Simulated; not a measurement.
# Sr2CaMoO6: spectral function in the small cell's zone, part 2 of 4

How much of the parent's band structure survives the superstructure in Sr2CaMoO6?

DFT, LDA, plane-wave PAW, default files, scalar-relativistic (the session's first sound run).

So far: The starting structure; Effective bands.

## 2. Effective bands (continued)

The intensity has structure finer than the step of the table below, so its rows give means over 0.5 eV, whole bins alone (the curve runs from -19.8 to 1.43 eV). Peaks (eV: height): Mo L-beta2 -15.77: 15.9, -3.97: 99.8; O K -3.97: 61.8, -2.17: 73.8, -0.87: 99.7.

Shapes are the site's partial DOS without matrix elements, which overweights lines from ligand s bands. Table of intensity by emission energy less the core level's binding energy, zero at the valence-band maximum; means over each step; values in % of the unpolarised maximum:

```csv
emission energy less the core level's binding energy (eV),Mo L-beta2,O K
-19.5,2.41,0.0980
-19.0,3.18,0.192
-18.5,4.17,0.519
-18.0,5.29,0.596
-17.5,6.75,0.273
-17.0,9.18,0.255
-16.5,12.6,0.409
-16.0,15.4,0.649
-15.5,15.0,0.841
-15.0,11.9,0.607
-14.5,8.49,0.311
-14.0,6.02,0.158
-13.5,4.52,0.121
-13.0,3.65,0.111
-12.5,3.16,0.111
-12.0,2.91,0.116
-11.5,2.82,0.124
-11.0,2.86,0.136
-10.5,3.01,0.152
-10.0,3.28,0.171
-9.5,3.68,0.197
-9.0,4.24,0.229
-8.5,5.04,0.272
-8.0,6.17,0.329
-7.5,7.82,0.410
-7.0,10.3,0.529
-6.5,14.2,0.717
-6.0,20.8,1.05
-5.5,32.6,1.79
-5.0,53.4,4.46
-4.5,82.4,24.7
-4.0,98.0,55.6
-3.5,80.6,25.8
-3.0,52.3,27.3
-2.5,33.0,43.1
-2.0,22.2,65.0
-1.5,16.2,73.4
-1.0,12.4,90.7
-0.5,9.48,80.0
0.0,7.11,29.0
0.5,5.43,4.05
1.0,4.29,1.74
```

Sums over each group's atoms; left-over states aren't shared out by site. Site centres, by row:

```csv
group,element,shell,occupied states,centre of occupied part (eV),centre up to the window's top (eV)
Mo1,Mo,5s,0.4707,-13.35,-8.467
Mo1,Mo,4d,4.094,-5.876,-1.642
Sr2,Sr,5s,0.6394,-7.451,0.4399
Sr2,Sr,4p,11.85,-15.45,-15.45
Sr2,Sr,5p,0.1052,-2.833,-1.746
Ca4,Ca,4s,0.3702,-10.12,-1.871
Ca4,Ca,3p,5.844,-17.72,-17.72
Ca4,Ca,4p,0.1368,-2.377,-2.189
O5,O,2s,10.86,-15.31,-14.57
O5,O,2p,30.48,-2.057,-1.68
```

Window up to 6.3 eV. Shell moments, by row:

| element | shell | occupied states an atom | centre of occupied part (eV) | rms width of occupied part (eV) | centre up to the window's top (eV) | rms width up to the window's top (eV) |
| --- | --- | --- | --- | --- | --- | --- |
| Mo | 5s | 0.4707 | -13.35 | 5.856 | -8.467 | 9.822 |
| Mo | 5p* | 0.4182 | -4.583 | 5.55 | 2.958 | 5.453 |
| Mo | 4d | 4.094 | -5.876 | 4.463 | -1.642 | 5.528 |
| Sr | 5s | 0.3197 | -7.451 | 6.742 | 0.4399 | 7.439 |
| Sr | 4p | 5.927 | -15.45 | 0.4292 | -15.45 | 0.4292 |
| Sr | 5p | 0.05262 | -2.833 | 1.242 | -1.746 | 3.091 |
| Ca | 4s | 0.3702 | -10.12 | 6.51 | -1.871 | 9.297 |
| Ca | 3p | 5.844 | -17.72 | 1.065 | -17.72 | 1.065 |
| Ca | 4p | 0.1368 | -2.377 | 1.258 | -2.189 | 1.726 |
| O | 2s | 1.81 | -15.31 | 2.503 | -14.57 | 4.594 |
| O | 2p | 5.08 | -2.057 | 1.877 | -1.68 | 2.285 |
| Sr | 4d* | 0.2291 | -1.83 | 1.099 | 4.445 | 3.01 |
| Ca | 3d* | 0.2291 | -1.83 | 1.099 | 4.445 | 3.01 |

The broadened DOS, unweighted empty DOS by E, zero at the valence-band maximum; read off at these points:

| E (eV) | broadened DOS, unweighted empty DOS (states/eV/cell) |
| --- | --- |
| -0.97 | 0 |
| -0.67 | 0 |
| -0.37 | 0 |
| 0.03 | 0 |
| 0.33 | 0 |
| 0.63 | 0 |
| 0.93 | 0 |
| 1.23 | 5.8e-4 |
| 1.63 | 0.133 |
| 1.93 | 1.32 |
| 2.23 | 4.20 |
| 2.53 | 6.63 |
| 2.63 | 6.77 |
| 2.83 | 5.58 |
| 3.13 | 1.95 |
| 3.53 | 0.0589 |
| 3.83 | 9.3e-4 |
| 4.13 | 0.0105 |
| 4.43 | 0.0840 |
| 4.73 | 0.320 |
| 5.13 | 1.03 |
| 5.43 | 1.75 |
| 5.73 | 3.22 |

ELF in the ac plane of the conventional cell at fractional y = 0.000, with atoms of Mo and Ca and O within 0.2 Å of it. It is the smooth field of the valence electrons, not physical close to the nuclei.

Ten even steps from '0' (0.01) to '9' (0.84), each cell a mean:
```
78468798269998259778467
75248997137985148997236
43224663002321025763124
88511220024554101210378
68730000379998510001697
69840000489679620002797
99730000388679510001589
55300111158887301210245
32003664223442135651012
97217998425763279984158
99528978648776487795289
99638858658577486695399
99428989537885388994279
64115887313542258872036
22102442135664213430012
87510000279888410000378
89840000488579610002699
58840000489899610002697
89720000258887300001488
65312441012321003431246
53137885114652037875224
87359897249997259988358
58568588269999359668477
```
Columns run along a (8.4 Å), rows up along c (8.4 Å), edges of the conventional cell, whose origin can differ from the input's. Atoms in or near the plane, at fractional coordinates: Mo at (0.00, 0.00), Mo at (0.50, 0.50), Ca at (0.50, 0.00), Ca at (0.00, 0.50), O at (0.77, 0.00), O at (0.27, 0.50), O at (0.23, 0.00), O at (0.73, 0.50), O at (0.50, 0.27), O at (0.00, 0.77), O at (0.00, 0.23), O at (0.50, 0.73).

Valence density in the ac plane of the conventional cell at fractional y = 0.000, with atoms of Mo and Ca and O within 0.2 Å of it. It is the smooth field of the valence electrons, not physical close to the nuclei.

Ten even steps from '_' (0.0 e/Å³) to '@' (7.0 e/Å³), each cell a mean:
```
%%**::..==%%++..__..==%%**::____--##**::..--%%
==::____..::..______..--::..____..::::..__..--
..__________________________________________..
--..______________________________________..::
%%==________________..----________________::**
@@==________________==@@##::______________::##
==..________________==%%**::______________..--
____________________..--::____________________
______________________....____________________
--..______..::..____::==--..____::::______..::
##==..__..++##==..::**%%##--..::**##--____::**
@@++..__..##@@**..::##@@%%==..--%%@@--____--%%
++--____..--++::....==##**::__..====..____..==
..__________..______..::::__________________..
____________________......____________________
..__________________::**==..________________..
**--______________..++@@##::______________..++
@@==..______________--##++..______________::%%
**::________________......________________..==
....________________________________________..
::..______..__________....__________________::
##==....::==--______--++==..____..====..__::**
@@##::..**@@**..__..++@@##--____==@@%%--..==%%
```
Columns run along a (8.4 Å), rows up along c (8.4 Å), edges of the conventional cell, whose origin can differ from the input's. Atoms in or near the plane, at fractional coordinates: Mo at (0.00, 0.00), Mo at (0.50, 0.50), Ca at (0.50, 0.00), Ca at (0.00, 0.50), O at (0.77, 0.00), O at (0.27, 0.50), O at (0.23, 0.00), O at (0.73, 0.50), O at (0.50, 0.27), O at (0.00, 0.77), O at (0.00, 0.23), O at (0.50, 0.73).

Electrostatic potential energy in the ac plane of the conventional cell at fractional y = 0.000, with atoms of Mo and Ca and O within 0.2 Å of it. With pseudopotentials it is smooth inside the atoms' cores, unlike the true potential.

Ten even steps from '0' (-61 eV) to '9' (13 eV), each cell a mean:
```
01574348973015896336720
24798789986457999779862
78999999998889999999987
68999999999999999999996
25999999997569999999973
25999999995237999999973
57999999995237999999996
99999999997569999999999
88999999998778999999998
46899878974236897799975
03798435851003763369851
02797314740002752259840
24799646862014875579863
67999999986457999999987
99999999998789999999999
89999999996458999999998
36999999994137999999984
15999999996348999999973
46999999999789999999984
78999999999999999999997
56899999997778999999975
02686569974236897558841
00574138962004895226720
```
Columns run along a (8.4 Å; values clipped at the 3rd and 97th percentile), rows up along c (8.4 Å), edges of the conventional cell, whose origin can differ from the input's. Atoms in or near the plane, at fractional coordinates: Mo at (0.00, 0.00), Mo at (0.50, 0.50), Ca at (0.50, 0.00), Ca at (0.00, 0.50), O at (0.77, 0.00), O at (0.27, 0.50), O at (0.23, 0.00), O at (0.73, 0.50), O at (0.50, 0.27), O at (0.00, 0.77), O at (0.00, 0.23), O at (0.50, 0.73).

Recipe: projected DOS times atomic cross section and asymmetry factor (unpolarised light, 60° from the beam), occupied states only, Fermi edge at 300 K, a Lorentzian width of 0.2 eV growing by 0.03 eV per eV of binding energy, and a resolution of 0.2 eV. Curves are cut 10 eV under the photon energy, above any shell that the free atom's threshold puts out of reach, or at the lower edge of the window: 11.2 eV at 21.2 eV, 19.8 eV at 60 eV, 19.8 eV at 1486.7 eV, 19.8 eV at 5950 eV and 19.8 eV at 8047.8 eV. A star in tables and legends marks shells that hold the states left over by the projection (1.4 % of the filled ones), a stand-in for orbitals that the files don't project on. Matrix elements of the solid and inelastic losses aren't modelled, nor non-dipole terms, which matter above 3 keV.

How the area divides among the shells (%):

| shell | 21.2 eV | 60 eV | 1486.7 eV | 5950 eV | 8047.8 eV |
| --- | --- | --- | --- | --- | --- |
| Mo 4d | 16.6 | 2.8 | 7.8 | 3.1 | 2.5 |
| Sr 4p | 0.0 | 4.2 | 48.0 | 65.4 | 67.1 |
| Ca 3p | 0.0 | 2.6 | 15.1 | 8.2 | 7.1 |
| O 2s | 0.0 | 12.8 | 24.0 | 20.6 | 20.4 |
| O 2p | 81.5 | 76.9 | 4.2 | 0.9 | 0.7 |

States with weight above 0.08 nearest the zero at Γ of the zone, within the window kept, -4.6 to 6.6 eV (levels that the program groups as degenerate share a row):

```
E (eV)  weight, total
 -4.19           0.52
 -4.04           0.45
 -3.69           0.19
 -2.12           2.67
 -1.02           2.80
 -0.41           2.52
  0.00           0.20
  2.10           1.71
  4.31           0.99
  4.79           1.99
```

States with weight above 0.08 nearest the zero at X of the zone, within the window kept, -4.6 to 6.6 eV (levels that the program groups as degenerate share a row):

```csv
E (eV),"weight, total"
-3.29,0.45
-2.27,0.93
-2.13,1.64
-1.62,0.95
-1.41,0.29
-1.16,1.07
-1.07,0.21
-0.58,1.68
1.90,0.55
3.06,1.03
```

States with weight above 0.08 nearest the zero at M of the zone, within the window kept, -4.6 to 6.6 eV (levels that the program groups as degenerate share a row):

```csv
E (eV),"weight, total"
-3.72,1.10
-3.29,0.55
-2.13,0.36
-1.41,1.71
-1.16,0.93
-1.07,0.79
-0.58,0.32
-0.07,0.93
1.90,0.45
3.06,0.97
```

States with weight above 0.08 nearest the zero at R of the zone, within the window kept, -4.6 to 6.6 eV (levels that the program groups as degenerate share a row):

```
E (eV)  weight, total
 -4.19           1.48
 -4.04           2.55
 -3.69           0.81
 -2.12           0.33
 -1.02           0.20
 -0.41           0.48
  0.00           2.80
  2.10           1.29
  6.05           2.95
```

At this level the gap is 1.90 eV on the path.

Measured cost of this study's runs, whether or not they are used above (Sr2CaMoO6, 10 atoms, k-mesh 6×6×6), all on 4 threads of Intel Xeon Platinum 8488C (Sapphire Rapids), shared host:

| run | level | cutoff | dense mesh | wall time |
| --- | --- | --- | --- | --- |
| SCF, states at listed k-points, bands and DOS | LDA | 420 eV | 8×8×8 | 11 s |
| SCF and states at listed k-points | LDA, spin-orbit | 420 eV | – | 60 s |
| SCF and states at listed k-points (altered settings) | LDA | 700 eV | – | 5.5 s |

[end of part 2 of 4]

[Logs are printed without paths, hosts, clocks, repeated set-up lines and the standing remarks that a program may print on its own settings, such as how far it seeks lower states.]

[Hosts, paths, dates, database ids (printed as entryN), source tags and the programs' standing remarks are cut or masked in the printed files.]

[Maps of the electrostatic potential energy from the program leave out the sawtooth potential of an applied field or a dipole correction, so their vacuum need not be flat; work functions include it.]
